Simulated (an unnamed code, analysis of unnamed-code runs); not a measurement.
# V_S (site 2) in SrAl2S4 (Cccm), charge +1

One charge state (+1) of a vacancy in SrAl2S4 (Cccm), run in a cell of 56 host atoms with 1 S taken out.

Method: plane-wave PAW DFT, PBEsol; relaxation and single points of a defect supercell at fixed charge in a uniform background, in the unnamed code.

## Step 1: Starting point

The cell holds 55 atoms: 8 Sr, 16 Al and 31 S. Its edges and angles: a = 14.695 Å, b = 11.978 Å, c = 11.937 Å, α = 75.8°, β = 52.2°, γ = 52.0°. It derives from SrAl2S4 (space group Cccm). Nearest the centre at fractional (0.417, 0.417, 0.833): Al12 at 2.27 Å, Al14 at 2.27 Å, Sr6 at 3.11 Å, Sr8 at 3.11 Å, S48 at 3.44 Å, S52 at 3.45 Å, S49 at 3.45 Å, S30 at 3.75 Å. The cell carries charge +1.

Known beforehand: the electronic dielectric constant, (5.15, 4.65, 4.64), and the static one, (9.32, 8.46, 7.92), from a response run on this crystal (DFPT, PBEsol) at that run's own cell.

The cell's shortest repeat is 11.8 Å.

The run is spin-polarised, with the moment locked to 1 μB.

## Step 2: Relaxing the atoms, PBEsol

Random displacements of about 0.08 Å break the site symmetry at the start, so that the relaxation can reach a distorted minimum if there is one. Forces are taken at the zone centre alone. The cell holds 1 electron fewer than the neutral one, with a uniform background that keeps it neutral on the whole. The electron count is odd, so at least one spin is unpaired; this run locks the moment at 1 μB.

qp1_M1.relax_smeared/input.yaml reads:

```yaml
crystal:
  lattice:
    - [0.0, 10.36681709, 10.41477452]
    - [5.91708563, 0.0, 10.41477452]
    - [5.91708563, 10.36681709, 0.0]
  atoms:
    - { symbol: Sr, position: [0.375, 0.875, 0.125] }
    - { symbol: Sr, position: [0.375, 0.875, 0.625] }
    - { symbol: Sr, position: [0.875, 0.375, 0.125] }
    - { symbol: Sr, position: [0.875, 0.375, 0.625] }
    - { symbol: Sr, position: [0.125, 0.625, 0.375] }
    - { symbol: Sr, position: [0.125, 0.625, 0.875] }
    - { symbol: Sr, position: [0.625, 0.125, 0.375] }
    - { symbol: Sr, position: [0.625, 0.125, 0.875] }
    - { symbol: Al, position: [0.11860939, 0.88139061, 0.11981368] }
    - { symbol: Al, position: [0.11860939, 0.88139061, 0.61981368] }
    - { symbol: Al, position: [0.61860939, 0.38139061, 0.11981368] }
    - { symbol: Al, position: [0.61860939, 0.38139061, 0.61981368] }
    - { symbol: Al, position: [0.38139061, 0.61860939, 0.38018632] }
    - { symbol: Al, position: [0.38139061, 0.61860939, 0.88018632] }
    - { symbol: Al, position: [0.88139061, 0.11860939, 0.38018632] }
    - { symbol: Al, position: [0.88139061, 0.11860939, 0.88018632] }
    - { symbol: Al, position: [0.36981368, 0.13018632, 0.36860939] }
    - { symbol: Al, position: [0.36981368, 0.13018632, 0.86860939] }
    - { symbol: Al, position: [0.86981368, 0.63018632, 0.36860939] }
    - { symbol: Al, position: [0.86981368, 0.63018632, 0.86860939] }
    - { symbol: Al, position: [0.13018632, 0.36981368, 0.13139061] }
    - { symbol: Al, position: [0.13018632, 0.36981368, 0.63139061] }
    - { symbol: Al, position: [0.63018632, 0.86981368, 0.13139061] }
    - { symbol: Al, position: [0.63018632, 0.86981368, 0.63139061] }
    - { symbol: S, position: [0.32363615, 0.67636385, 0.09106717] }
    - { symbol: S, position: [0.32363615, 0.67636385, 0.59106717] }
    - { symbol: S, position: [0.82363615, 0.17636385, 0.09106717] }
    - { symbol: S, position: [0.82363615, 0.17636385, 0.59106717] }
    - { symbol: S, position: [0.17636385, 0.82363615, 0.40893283] }
    - { symbol: S, position: [0.17636385, 0.82363615, 0.90893283] }
    - { symbol: S, position: [0.67636385, 0.32363615, 0.40893283] }
    - { symbol: S, position: [0.67636385, 0.32363615, 0.90893283] }
    - { symbol: S, position: [0.34106717, 0.15893283, 0.07363615] }
    - { symbol: S, position: [0.34106717, 0.15893283, 0.57363615] }
    - { symbol: S, position: [0.84106717, 0.65893283, 0.07363615] }
    - { symbol: S, position: [0.84106717, 0.65893283, 0.57363615] }
    - { symbol: S, position: [0.15893283, 0.34106717, 0.42636385] }
    - { symbol: S, position: [0.15893283, 0.34106717, 0.92636385] }
    - { symbol: S, position: [0.65893283, 0.84106717, 0.42636385] }
    - { symbol: S, position: [0.65893283, 0.84106717, 0.92636385] }
    - { symbol: S, position: [0.41743096, 0.91743096, 0.33256904] }
    - { symbol: S, position: [0.41743096, 0.91743096, 0.83256904] }
    - { symbol: S, position: [0.91743096, 0.41743096, 0.33256904] }
    - { symbol: S, position: [0.91743096, 0.41743096, 0.83256904] }
    - { symbol: S, position: [0.08256904, 0.08256904, 0.16743096] }
    - { symbol: S, position: [0.08256904, 0.08256904, 0.66743096] }
    - { symbol: S, position: [0.58256904, 0.58256904, 0.16743096] }
    - { symbol: S, position: [0.58256904, 0.58256904, 0.66743096] }
    - { symbol: S, position: [0.08256904, 0.58256904, 0.16743096] }
    - { symbol: S, position: [0.08256904, 0.58256904, 0.66743096] }
    - { symbol: S, position: [0.58256904, 0.08256904, 0.16743096] }
    - { symbol: S, position: [0.58256904, 0.08256904, 0.66743096] }
    - { symbol: S, position: [0.41743096, 0.41743096, 0.33256904] }
    - { symbol: S, position: [0.41743096, 0.41743096, 0.83256904] }
    - { symbol: S, position: [0.91743096, 0.91743096, 0.33256904] }
    - { symbol: S, position: [0.91743096, 0.91743096, 0.83256904] }
  supercell: [1, 1, 1]
  defects: [{ vacancy: 53 }]
total_charge: 1
basis:
  ecutwfc: 420
  xc_grid: 2
hamiltonian:
  xc: pbesol
kpoints:
  mp_grid: { grid: [1, 1, 1] }
magnetization:
  spin_polarized: true
  initial_magnetization: 1
  spin_locking: { lock_magnetization: hard }
scf:
  occupations: { method: fermi_dirac, width: 0.01 }
  max_iter: 60
output:
  forces: true
  charged_corrections: { epsilon: [5.15, 4.65, 4.64], static_epsilon: [9.32, 8.46, 7.92] }
relax:
  f_tol: 0.01
  max_steps: 80
  random_displacement: { amplitude: 0.08, seed: 7 }
checkpoint:
  write: "../qp1_M1.relax_smeared.run"
  compress: false
  write_wavefunctions: true
  write_every: 100000
```

Started as:

```
dft run input.yaml --threads 4 --pin off --max-ram 7536MiB --backend cpu --events-out ev --progress --plain --runs-dir out
```

Numbers of over 12 decimals in the logs are rounded to 6 here.

Log:

```text
[... repeated set-up lines and file paths are left out, and long positions are rounded to six places ...]
Engine: dft, x86_64-unknown-linux-gnu
Pseudopotentials: kind: paw
Pseudopotential: Sr, paw, valence charge 10, recommended cutoff 420 eV (normal), Sr.paw
Pseudopotential: Al, paw, valence charge 3, recommended cutoff 420 eV (normal), Al.paw
Pseudopotential: S, paw, valence charge 6, recommended cutoff 420 eV (normal), S.paw
Functional definition: PBEsol
  exchange = pbesol_x
  correlation = pbesol_c
Crystal: 55 atoms, lattice volume = 1277.713 Å³
Basis set: ecut = 420 eV, 24919 PW (Γ), exchange–correlation on 200×162×160 points (8 copies of the dense FFT grid, shifted against one another)
Bands: 212, of which v1, the nominal top of the filled ones, is band 157 counted from 1 (156 counted from 0)
Symmetry: 1 space group operations
k-points: 1
Non-local potential: Sr, projectors of the file, l = 0: 3, l = 1: 2, l = 2: 2
Non-local potential: Al, projectors of the file, l = 0: 2, l = 1: 2, l = 2: 1
Non-local potential: S, projectors of the file, l = 0: 2, l = 1: 2, l = 2: 2
PAW form: soft (Blöchl's): semilocal exchange-correlation on the pseudo side does not see the compensation charge
PAW frozen core: Sr, regenerated for the run's functional, and the local potential with it (the file was generated under x = pbe(κ = 0.804, μ = 0.219515), c = pbe(β = 0.066725))
PAW frozen core: Al, regenerated for the run's functional, and the local potential with it (the file was generated under x = pbe(κ = 0.804, μ = 0.219515), c = pbe(β = 0.066725))
PAW frozen core: S, regenerated for the run's functional, and the local potential with it (the file was generated under x = pbe(κ = 0.804, μ = 0.219515), c = pbe(β = 0.066725))
PAW one-centre angular grid: Sr, 110 points (default); XC on 64 Gauss nodes
PAW one-centre angular grid: Al, 110 points (default); XC on 64 Gauss nodes
PAW one-centre angular grid: S, 110 points (default); XC on 64 Gauss nodes
Initial density: superposition of atomic densities (chi_scale 0.1, normalization cell, long waves kept (reshape's long-wave potential 0.10 eV rms))
Starting moments: Σ|m| = 1 μB on 55 of 55 sites
Initial wavefunctions: pseudopotential atomic-orbital guess
Functional: x = pbesol(κ = 0.804, μ = 0.123457), c = pbesol(β = 0.046)
SCF iter   1: F=—  HF=-63857.172696 eV  |F-HF|=—  |Δ(HF+E_count)|=         —  Δρ=1.93e-2 (↑1.87e-2 ↓1.93e-2)  dr2=3.21e1  dr2_m=4.31e-2  M=1.000 μB ∫|m|=1.015 μB  β_m=0.30  ethr=3.10e-3  ⟨swp⟩=9.0  Hψ=2488  notcnv=0  defer=2
preconditioner: auto → Resta (q_TF=auto, 2.158 Å⁻¹)  ε∞=4.2  [insulator: Δε(μ)=1.332 eV  Ē_g=9.152 eV  σ=0.010 eV  W_gap=1.00  n_scr=192 (ndim 8)  ℏωp=16.4 eV  f_vac=0.000  D(μ)=0.00/eV (n_scr^D=0)  ε∞_Penn≈4.2]
spin=Collinear: Resta preconditioning applied to the charge; magnetization (m = ρ↑ − ρ↓) channel mixes plain (no charge-response kernel on spin).
SCF iter   2: F=—  HF=-63851.137621 eV  |F-HF|=—  |Δ(HF+E_count)|=    6.04e0  Δρ=1.38e-2 (↑1.33e-2 ↓1.38e-2)  dr2=1.66e1  dr2_m=2.56e-2  M=1.000 μB ∫|m|=1.017 μB  β_m=0.65  ethr=3.10e-3  ⟨swp⟩=4.0  Hψ=800  notcnv=0  defer=100
SCF iter   3: F=—  HF=-63844.961915 eV  |F-HF|=—  |Δ(HF+E_count)|=    6.18e0  Δρ=2.27e-3 (↑2.26e-3 ↓2.27e-3)  dr2=3.21e-1  dr2_m=3.07e-4  M=1.000 μB ∫|m|=1.051 μB  β_m=0.82  ethr=3.10e-3  ⟨swp⟩=5.0  Hψ=916  notcnv=0  defer=99
SCF iter   4: F=—  HF=-63844.998255 eV  |F-HF|=—  |Δ(HF+E_count)|=   3.63e-2  Δρ=4.62e-4 (↑4.62e-4 ↓4.44e-4)  dr2=2.07e-2  dr2_m=2.10e-5  M=1.000 μB ∫|m|=1.059 μB  β_m=0.91  ethr=1.03e-4  ⟨swp⟩=4.5  Hψ=688  notcnv=0  defer=96
SCF iter   5: F=—  HF=-63845.015578 eV  |F-HF|=—  |Δ(HF+E_count)|=   1.73e-2  Δρ=1.60e-4 (↑1.58e-4 ↓1.60e-4)  dr2=3.50e-3  dr2_m=1.77e-6  M=1.000 μB ∫|m|=1.056 μB  β_m=0.96  ethr=6.61e-6  ⟨swp⟩=4.0  Hψ=555  notcnv=0  defer=96
SCF iter   6: F=—  HF=-63845.021038 eV  |F-HF|=—  |Δ(HF+E_count)|=   5.46e-3  Δρ=7.26e-5 (↑7.10e-5 ↓7.26e-5)  dr2=7.32e-4  dr2_m=3.46e-7  M=1.000 μB ∫|m|=1.056 μB  β_m=0.98  ethr=1.12e-6  ⟨swp⟩=4.0  Hψ=560  notcnv=0  defer=96
SCF iter   7: F=—  HF=-63845.023214 eV  |F-HF|=—  |Δ(HF+E_count)|=   2.18e-3  Δρ=2.23e-5 (↑2.19e-5 ↓2.23e-5)  dr2=5.58e-5  dr2_m=7.95e-8  M=1.000 μB ∫|m|=1.056 μB  β_m=0.99  ethr=2.34e-7  ⟨swp⟩=3.0  Hψ=730  notcnv=0  defer=96
SCF iter   8: F=—  HF=-63845.023319 eV  |F-HF|=—  |Δ(HF+E_count)|=   1.05e-4  Δρ=7.74e-6 (↑7.56e-6 ↓7.74e-6)  dr2=6.08e-6  dr2_m=4.87e-9  M=1.000 μB ∫|m|=1.055 μB  β_m=0.98  ethr=1.78e-8  ⟨swp⟩=2.0  Hψ=636  notcnv=0  defer=96
SCF iter   9: F=-63845.023326 eV  HF=-63845.023326 eV  |F-HF|=1.57e-7  |Δ(HF+E_count)|=   7.06e-6  Δρ=2.05e-6 (↑2.01e-6 ↓2.05e-6)  dr2=4.12e-7  dr2_m=7.09e-10  M=1.000 μB ∫|m|=1.055 μB  ethr=7.99e-10  ⟨swp⟩=4.0  Hψ=1299  notcnv=0
SCF 1 converged in 9 iterations: F = -63845.023326 eV  dr2 = 4.12e-7
  greatest PAW one-centre occupation: 0.986 electrons in one spin orbital (limit 2), on the Sr atom at site 5 (counted from 0), in its partial waves of l = 0
relax step   1: F+E_penalty+E_count = -63845.02332610 eV  Δ(F+E_penalty+E_count) = +0.000e0 eV  max|allowed force component| = 1.634e0 eV/Å  Δτ_max = 0.0000 Å  (9 SCF iters, dr2 threshold 2.50e-6 eV, accepted)
[... the SCF cycles and remarks between the steps are left out from here to the last step ...]
relax step   2: F+E_penalty+E_count = -63846.40500986 eV  Δ(F+E_penalty+E_count) = -1.382e0 eV  max|allowed force component| = 9.649e-1 eV/Å  Δτ_max = 0.1987 Å  (6 SCF iters, dr2 threshold 1.00e-4 eV, accepted)
relax step   3: F+E_penalty+E_count = -63846.65380393 eV  Δ(F+E_penalty+E_count) = -2.488e-1 eV  max|allowed force component| = 1.714e-1 eV/Å  Δτ_max = 0.1251 Å  (6 SCF iters, dr2 threshold 5.82e-5 eV, accepted)
relax step   4: F+E_penalty+E_count = -63846.67284469 eV  Δ(F+E_penalty+E_count) = -1.904e-2 eV  max|allowed force component| = 6.346e-2 eV/Å  Δτ_max = 0.0444 Å  (6 SCF iters, dr2 threshold 1.84e-6 eV, accepted)
relax step   5: F+E_penalty+E_count = -63846.67421935 eV  Δ(F+E_penalty+E_count) = -1.375e-3 eV  max|allowed force component| = 1.048e-2 eV/Å  Δτ_max = 0.0198 Å  (6 SCF iters, dr2 threshold 2.52e-7 eV, accepted)
SCF iter   1: F=—  HF=-63846.673185 eV  |F-HF|=—  |Δ(HF+E_count)|=         —  Δρ=5.35e-5 (↑5.18e-5 ↓5.35e-5)  dr2=1.31e-4  dr2_m=6.15e-7  M=1.000 μB ∫|m|=1.051 μB  β_m=0.30  ethr=4.52e-7  ⟨swp⟩=5.0  Hψ=966  notcnv=0  defer=97
SCF iter   2: F=—  HF=-63846.673171 eV  |F-HF|=—  |Δ(HF+E_count)|=   1.41e-5  Δρ=3.87e-5 (↑3.73e-5 ↓3.87e-5)  dr2=6.55e-5  dr2_m=3.52e-7  M=1.000 μB ∫|m|=1.051 μB  β_m=0.65  ethr=4.20e-8  ⟨swp⟩=1.0  Hψ=488  notcnv=0  defer=97
SCF iter   3: F=—  HF=-63846.674341 eV  |F-HF|=—  |Δ(HF+E_count)|=   1.17e-3  Δρ=4.88e-6 (↑4.58e-6 ↓4.88e-6)  dr2=9.85e-7  dr2_m=1.63e-8  M=1.000 μB ∫|m|=1.051 μB  β_m=0.72  ethr=2.09e-8  ⟨swp⟩=2.0  Hψ=622  notcnv=0  defer=97
iter 4 did not close the SCF: its close was put off for a magnetic moment that had not settled (scf_convergence_deferred on its scf_iter line)
SCF iter   4: F=-63846.674341 eV  HF=-63846.674341 eV  |F-HF|=2.04e-8  |Δ(HF+E_count)|=   1.11e-7  Δρ=1.19e-6 (↑1.18e-6 ↓1.19e-6)  dr2=8.29e-8  dr2_m=2.33e-9  M=1.000 μB ∫|m|=1.051 μB  β_m=0.77  ethr=3.19e-11  ⟨swp⟩=4.5  Hψ=1356  notcnv=0
SCF iter   5: F=-63846.674342 eV  HF=-63846.674342 eV  |F-HF|=4.73e-9  |Δ(HF+E_count)|=   3.53e-8  Δρ=4.00e-7 (↑3.72e-7 ↓4.00e-7)  dr2=1.01e-8  dr2_m=2.62e-10  M=1.000 μB ∫|m|=1.051 μB  ethr=2.65e-11  ⟨swp⟩=2.0  Hψ=1158  notcnv=0
SCF 6 converged in 5 iterations: F = -63846.674342 eV  dr2 = 1.01e-8
relax step   6: F+E_penalty+E_count = -63846.67434151 eV  Δ(F+E_penalty+E_count) = -1.222e-4 eV  max|allowed force component| = 1.716e-3 eV/Å  Δτ_max = 0.0046 Å  (5 SCF iters, accepted)
NSCF: frozen V_eff on 1 k-points
the band table was solved once a step of the walk had ended and its energy, with any forces and stress, was formed, with the checks that follow a solve (2153 applications of the Hamiltonian). They found nothing against the state; [...]
SCF converged after 5 iterations
Magnetization: 1.0000 μB (157.0000 up, 156.0000 down)
Absolute magnetization: 1.0538 μB (∫|ρ↑−ρ↓|, with the PAW one-centre terms)
Spin contamination: 0.0031 ħ² per cell (⟨S²⟩ above its minimum at these occupations)
Per-site moments (μB) at R_I (Å): [(0.000945571, 1.258042), (0.000528396, 1.251104), (0.0009462, 1.257938), [... 52 left out ...]
Free energy (F): -63846.674342 eV
Harris-Foulkes:  -63846.674342 eV  (|F-HF|=4.73e-9)
Internal energy: -63846.674342 eV  (E = F + TS)
E sigma→0 (E₀):  -63846.674342 eV
Fermi energy:    5.548386 (↑ 6.303793, ↓ 5.169067) eV
--- Per-component energies (eV) ---
  E_band       = -1023.453019
  E_kinetic    = 5661.235377
  E_local      = -10517.362697  (includes V_loc(G=0)·N_el)
  E_nonlocal   = 2671.764193
  E_hartree    = 3094.091152
  E_xc         = -4993.853293
  E_vxc        = -4480.712438  (∫ρ·V_xc dr)
  E_paw        = -46542.451541  (= ΣΔE_a)
  E_vpaw       = -546.558963  (= ΣTr[D̂ρ^β])
  E_aug_tail   = -0.000001  (compensation charges beyond the density's cutoff)
  E_ewald      = -13223.398963
  E_core_change = 3.301432  (= ΣΔE_core)
  E_smearing   = -0.000000  (= −TS)
  E_closure    = 0.000000  (closes the sum)
  E_deformation_potential = 12.107046  (in the stress; not in F)
  Σ components = -63846.674342   (vs F -63846.674342, Δ=0.00e0)
--- Forces (eV/Å), atoms counted from 1 ---
  atom   1  Sr    -0.00031664    -0.00010549    -0.00005415
  atom   2  Sr     0.00022641     0.00046156     0.00023514
  [... 3 atoms left out ...]
  atom   6  Sr    -0.00021232    -0.00015039    -0.00025504
  [... 1 atom left out ...]
  atom   8  Sr     0.00015328     0.00156705    -0.00033327
  [... 3 atoms left out ...]
  atom  12  Al    -0.00011302    -0.00007783     0.00135499
  [... 1 atom left out ...]
  atom  14  Al    -0.00060287     0.00009723     0.00049993
  [... 3 atoms left out ...]
  atom  18  Al    -0.00008586    -0.00029332    -0.00171576
  [... 9 atoms left out ...]
  atom  28  S     -0.00000267     0.00030176     0.00062237
  [... 1 atom left out ...]
  atom  30  S      0.00069578    -0.00008771     0.00042767
  [... 17 atoms left out ...]
  atom  48  S      0.00005721    -0.00064828    -0.00029654
  atom  49  S      0.00027121     0.00029089     0.00010442
  [... 2 atoms left out ...]
  atom  52  S     -0.00043307    -0.00001624     0.00022091
  [... 3 atoms left out ...]
  max |Σ_I F_I| component: 1.58e-5 eV/Å
--- Charged-cell corrections in eV (Makov–Payne, q = +1.000 e, ε = [9.320, 8.460, 7.920]) ---
  F (periodic)     = -63846.674342  (uncorrected; the corrections below are reported, never added to it)
  E_corr1          = +0.223219  (monopole, q²α_M/2ε̄L, of the cell on which ε is isotropic)
  F Makov-Payne    = -63846.451123  (F + E_corr1; no measured alignment; for a localised charge, not one spread in a band: unchecked)
  no potential alignment in this run, which stands beside a crystal: run the host's input off dft write-host-input, and read the two finished runs by dft place-levels (neither reads a slab, a wire or a sheet, whose cell leaves a vacuum)
--- Band table (eV) ---
  k-point 0 ↑: bands = ["-29.3112", "-29.3111", "-29.1757", "-29.1753", [... 204 left out ...] "10.4764", "10.4945", "10.5234", "10.5461"]
  k-point 0 ↓: bands = ["-29.3090", "-29.3089", "-29.1755", "-29.1750", [... 204 left out ...] "10.4838", "10.5065", "10.5367", "10.5499"]
--- Relaxed structure (6 steps of the walk, 6 accepted, 0 SCFs on fresh bases) ---
  F+E_penalty+E_count = -63846.67434151 eV   max|allowed force component| = 1.716e-3 eV/Å
  atoms:
    - { symbol: Sr, position: [0.372516, 0.877322, 0.127171] }
    - { symbol: Sr, position: [0.371634, 0.881104, 0.623118] }
    [... 3 atoms left out ...]
    - { symbol: Sr, position: [0.108223, 0.636374, 0.882411] }
    [... 1 atom left out ...]
    - { symbol: Sr, position: [0.634276, 0.110348, 0.873243] }
    [... 3 atoms left out ...]
    - { symbol: Al, position: [0.624056, 0.389800, 0.611919] }
    [... 1 atom left out ...]
    - { symbol: Al, position: [0.387717, 0.626196, 0.874503] }
    [... 3 atoms left out ...]
    - { symbol: Al, position: [0.368999, 0.131765, 0.868546] }
    [... 9 atoms left out ...]
    - { symbol: S, position: [0.815411, 0.181661, 0.595937] }
    [... 1 atom left out ...]
    - { symbol: S, position: [0.179593, 0.817501, 0.907237] }
    [... 17 atoms left out ...]
    - { symbol: S, position: [0.586660, 0.588716, 0.662453] }
    - { symbol: S, position: [0.084641, 0.583100, 0.164309] }
    [... 2 atoms left out ...]
    - { symbol: S, position: [0.581003, 0.086753, 0.668213] }
    [... 3 atoms left out ...]
```

Elapsed: 50 s, on 4 threads of Intel Xeon Platinum 8375C at 2.90GHz (Ice Lake), shared host; peak memory 2.1 GiB.

Relaxation path:

```tsv
step	energy less that of the first step (eV)	largest force component (eV/Å)
1	0.0000	1.6341
2	-1.3817	0.9649
3	-1.6305	0.1714
4	-1.6495	0.0635
5	-1.6509	0.0105
6	-1.6510	0.0017
```

The atoms that moved most (Å, from the sites as typed, ahead of the random displacement, the mean shift of all atoms taken out):

```tsv
atom	dx	dy	dz	length
Al14	0.004	0.016	0.148	0.149
Al12	-0.004	-0.016	0.147	0.148
Sr6	0.104	-0.088	-0.053	0.146
Sr8	-0.104	0.087	-0.053	0.146
S48	0.000	0.000	0.110	0.110
S30	-0.053	0.025	-0.027	0.065
S28	0.053	-0.025	-0.027	0.065
Sr2	0.018	-0.045	0.032	0.058
```

The largest force component ends at 0.0017 eV/Å, within the tolerance of 0.01 eV/Å. The energy fell by 1.65 eV, counted from the randomly displaced start.

The atoms nearest to the centre after the run:

```tsv
atom	distance (Å)
Al12	2.378
Al14	2.386
Sr8	3.240
Sr6	3.262
S52	3.407
S49	3.419
S48	3.546
S28	3.670
S30	3.689
```

[end of part 1 of 2]

[Logs are printed without paths, hosts, clocks, repeated set-up lines and the standing remarks that a program may print on its own settings, such as how far it seeks lower states.]

[Hosts, paths, dates, database ids (printed as entryN), source tags and the programs' standing remarks are cut or masked in the printed files.]

[A defect's name tells the site on which it was built; relaxed atoms can leave that site.]

[For some hosts the program warned that the k-mesh of the response run may be too coarse for force constants and the static dielectric constant; such warnings are not shown here.]
